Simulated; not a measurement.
# Tl_B in BP (F-43m), charge −2, part 2 of 2

Wanted: the geometry of Tl_B at charge −2 in BP (F-43m), and the states that it brings. We take a cell of 54 host atoms with 1 B taken out and 1 Tl put in.

Plane-wave PAW DFT, r2SCAN; relaxation and single points of a defect supercell at fixed charge in a uniform background.

So far: Starting point; Relaxing the atoms, r2SCAN.

### 3. Levels and charges at this geometry

Level of this step: plane-wave PAW DFT, r2SCAN; single point of a charged defect supercell on the structure relaxed with r2SCAN; PAW set soft_1.

This run also reports how far each state near the gap is spread.

File qm2.point/input.yaml:

```yaml
crystal:
  checkpoint: "../qm2.relax.run"
  host: checkpoint
total_charge: -2
basis:
  ecutwfc: 500
  xc_grid: 2
hamiltonian:
  xc: r2scan
  pseudopotentials: { kind: paw, paw: { folder: soft_1 } }
kpoints:
  mp_grid: { grid: [2, 2, 2], shift: [0.5, 0.5, 0.5] }
scf:
  occupations: { method: fixed }
  max_iter: 100
output:
  forces: true
  eigenvalues: true
  charged_corrections:
    epsilon: 9.31
    static_epsilon: 9.42
    defect_position: [0.666667, 0.333333, 0.666667]
  eigenstates: { localisation: true }
  populations: true
checkpoint:
  read: "../qm2.relax.run"
  write: "../qm2.point.run"
  compress: false
  write_wavefunctions: false
  write_every: 100000
```

Run with:

```sh
$ dft run input.yaml --threads 4 --pin off --max-ram 7536MiB --backend cpu --events-out ev --progress --plain --runs-dir out
```

Numbers of over 12 decimals in the logs are rounded to 6 here.

The log of the run:

```text
[...]
crystal.checkpoint: the structure is that of <dir>, a `relax` run, at its step 6: its result, under r2scan at a charge of -2 e; 54 atoms read, 0 with a starting moment; crystal.structure_sha256 for this input is
[...]
Crystal: 54 atoms, lattice volume = 630.129 Å³
Basis set: ecut = 500 eV, 16049 PW (Γ), exchange–correlation on 144×144×144 points (8 copies of the dense FFT grid, shifted against one another)
Bands: 168, of which v1, the nominal top of the filled ones, is band 114 counted from 1 (113 counted from 0)
Symmetry: 1 space group operations
[...]
k-points: 4 of 8 (time reversal used)
[...]
SCF iter   1: F=—  HF=-36025.254606 eV  |F-HF|=—  |Δ(HF+E_count)|=         —  Δρ=1.47e-6  dr2=1.55e-8  dr2_τ=2.26e-10  ethr=2.15e-11  ⟨swp⟩=3.0  Hψ=1589  notcnv=0
[...]
SCF iter   2: F=-36025.254606 eV  HF=-36025.254606 eV  |F-HF|=5.60e-10  |Δ(HF+E_count)|=  8.15e-10  Δρ=8.78e-7  dr2=5.16e-9  dr2_τ=6.79e-11  ethr=6.81e-12  ⟨swp⟩=3.0  Hψ=1565  notcnv=0
SCF 1 converged in 2 iterations: F = -36025.254606 eV  dr2 = 5.16e-9
[...]
SCF converged after 2 iterations
Free energy (F): -36025.254606 eV
[...]
Internal energy: -36025.254606 eV  (E = F + TS)
E sigma→0 (E₀):  -36025.254606 eV
Fermi energy:    11.300865 eV
[...]
--- Forces (eV/Å), atoms counted from 1 ---
  atom   1  B     -0.00047195    -0.00050075     0.00001179
  atom   2  P     -0.00018873    -0.00216248    -0.00059287
  [... 2 atoms left out ...]
  atom   5  B     -0.00030642     0.00159202    -0.00264792
  [... 16 atoms left out ...]
  atom  22  P      0.00384726    -0.00065558     0.00030129
  [... 1 atom left out ...]
  atom  24  P      0.00456365     0.00144353    -0.00323324
  atom  25  B     -0.00089962     0.00082478     0.00107947
  [... 2 atoms left out ...]
  atom  28  P      0.00370004    -0.00106377     0.00097324
  atom  29  B     -0.00012999     0.00105461     0.00014275
  [... 7 atoms left out ...]
  atom  37  B      0.00088847     0.00067571    -0.00017518
  [... 2 atoms left out ...]
  atom  40  P      0.00126477     0.00018836     0.00040934
  atom  41  B     -0.00109135     0.00098286    -0.00134214
  [... 5 atoms left out ...]
  atom  47  Tl    -0.01336063     0.00094445     0.00178055
  [... 7 atoms left out ...]
  max |Σ_I F_I| component: 3.92e-3 eV/Å
--- Charged-cell corrections in eV (Makov–Payne, q = -2.000 e, ε = 9.310 of the electrons, 9.420 with the ions) ---
[...]
E_corr1          = +1.042146  (monopole, q²α_M/2εL)
  F Makov-Payne    = n/a  (the rows are of the electrons' constant alone; dft place-levels tells what screens the charge)
[...]
--- Band table (eV) ---
[...]
[... further k-points left out ...]
--- Löwdin populations: 54 sites ---
  site symbol       q [e]
     0      B      3.6723
     1      P      4.2857
  [... 2 atoms left out ...]
     4      B      3.6808
  [... 16 atoms left out ...]
    21      P      4.4995
  [... 1 atom left out ...]
    23      P      4.5075
    24      B      3.6807
  [... 2 atoms left out ...]
    27      P      4.5076
    28      B      3.6867
  [... 7 atoms left out ...]
    36      B      3.6808
  [... 2 atoms left out ...]
    39      P      4.5076
    40      B      3.6868
  [... 5 atoms left out ...]
    46     Tl     12.9999
  [... 7 atoms left out ...]
  spilling = 0.009540 (of n_electrons = 228.000000)
```

It took 49 s on 4 threads of Arm Neoverse N1, shared host; peak memory 2.7 GiB.

States next to the filling edge at the first k-point, on the run's own zero (eigenstates.tsv). The participation number counts the atoms that a state is spread over, of 54; bands count from 0.

| spin | band | energy (eV) | occupation | participation | largest share on | share |
| --- | --- | --- | --- | --- | --- | --- |
| both | 108 | 8.886 | 2.00 | 40.2 | P24 | 0.05 |
| both | 109 | 8.886 | 2.00 | 40.2 | P40 | 0.06 |
| both | 110 | 9.262 | 2.00 | 15.4 | P22 | 0.18 |
| both | 111 | 9.989 | 2.00 | 17.8 | P24 | 0.12 |
| both | 112 | 9.990 | 2.00 | 17.8 | P40 | 0.16 |
| both | 113 | 11.301 | 2.00 | 52.8 | Tl47 | 0.03 |
| both | 114 | 11.467 | 0.00 | 51.5 | B21 | 0.03 |
| both | 115 | 11.467 | 0.00 | 51.5 | P32 | 0.03 |
| both | 116 | 11.745 | 0.00 | 47.8 | P30 | 0.03 |
| both | 117 | 11.745 | 0.00 | 47.8 | P42 | 0.03 |
| both | 118 | 11.821 | 0.00 | 42.6 | P22 | 0.04 |

Under r2SCAN at the first k-point of a 2×2×2 shifted mesh, the highest filled state is spread over 53 of 54 atoms, and the lowest empty one, 0.17 eV above it, is spread over 52 of 54 atoms.

Löwdin populations of the atoms near the centre, and their excess over far atoms of the same element, which can also hold differences between inequivalent host sites (the log counts sites from 0):

```csv
atom,distance from the centre (Å),electrons,excess
Tl47,0.01,13.000,-
P24,2.32,4.508,0.200
P22,2.32,4.500,0.192
P40,2.33,4.508,0.200
P28,2.34,4.508,0.200
B41,3.25,3.687,0.019
B37,3.26,3.681,0.013
B29,3.26,3.687,0.019
```

From the caveats of place-levels on the r2SCAN run of this state at a 2×2×2 shifted mesh, each cut to its opening words:

- charge −2: it parts from the run at its places by a charge that spreads by about 3.3 Å along one vector (1.4 Å or more is wide), by its potential at epsilon 9.31, taken [...]
- charge −2: a band-filling correction moves a carrier to the host's band edge, which changes its energy by -1.058 eV
- charge −2: its alignment with the host at atomic sites is doubtful: the mean over the far sites moves by +0.0992 eV from their farther parts to their nearer, more than [...]

### 4. Summary of results

- charge: −2
- total moment: none, the run has no spin polarisation
- energy gained in the first finished relaxation of this state as set up: 10.49 eV, from the randomly displaced start
- largest displacement from the ideal sites: 0.36 Å
- neighbours of Tl47: P 2.33, P 2.33, P 2.33, P 2.33, B 3.26, B 3.26, B 3.26, B 3.26, B 3.26, B 3.26, B 3.26, B 3.26, B 3.26, B 3.26 Å
- move of Tl47 off its site: 0.00 Å
- highest filled state at the first k-point: spread over 53 of 54 atoms
- lowest empty state at the first k-point: 0.17 eV above it, spread over 52 of 54 atoms

At charge −2 the cell relaxes by 10.49 eV from its start (a figure that depends in part on that start) in its first finished relaxation; after the last one (r2SCAN) atoms stand up to 0.36 Å from the ideal sites; at the first k-point the highest filled state is spread over 53 of 54 atoms and the lowest empty one lies 0.17 eV above it. place-levels (r2SCAN) holds charge −2 at 0 μB (lowest) and 2 μB (0.56 eV over the lowest), and puts (−1/−2) at 1.44 eV (with band filling) (no change of the lowest state) above the valence top, with a gap of 1.41 eV. The energy fell by 10.489 eV from the randomly displaced start; against the sites as typed, P28 ends farthest off, by 0.36 Å, once the mean shift is taken out. Against a neutral run at the same places, place-levels reads the difference in charge as wide (3.30 Å where it is widest against the cell, wide from 1.36 Å); the carrier so read can be that of either run. Under r2SCAN at a 2×2×2 shifted mesh, the place-levels run that reads this state adds a band-filling term of -1.06 eV, which it does where it finds carriers beyond a band edge of the host. Keep in mind: r2SCAN makes the gap too small and tends to spread out bound carriers; spin–orbit coupling, which can matter with heavy atoms, is left out.

[Logs are printed without paths, hosts, clocks, repeated set-up lines and the standing remarks that a program may print on its own settings, such as how far it seeks lower states.]

[Hosts, paths, dates, database ids (printed as entryN), source tags and the programs' standing remarks are cut or masked in the printed files.]

[A defect's name tells the site on which it was built; relaxed atoms can leave that site.]

[For some hosts the program warned that the k-mesh of the response run may be too coarse for force constants and the static dielectric constant; such warnings are not shown here.]
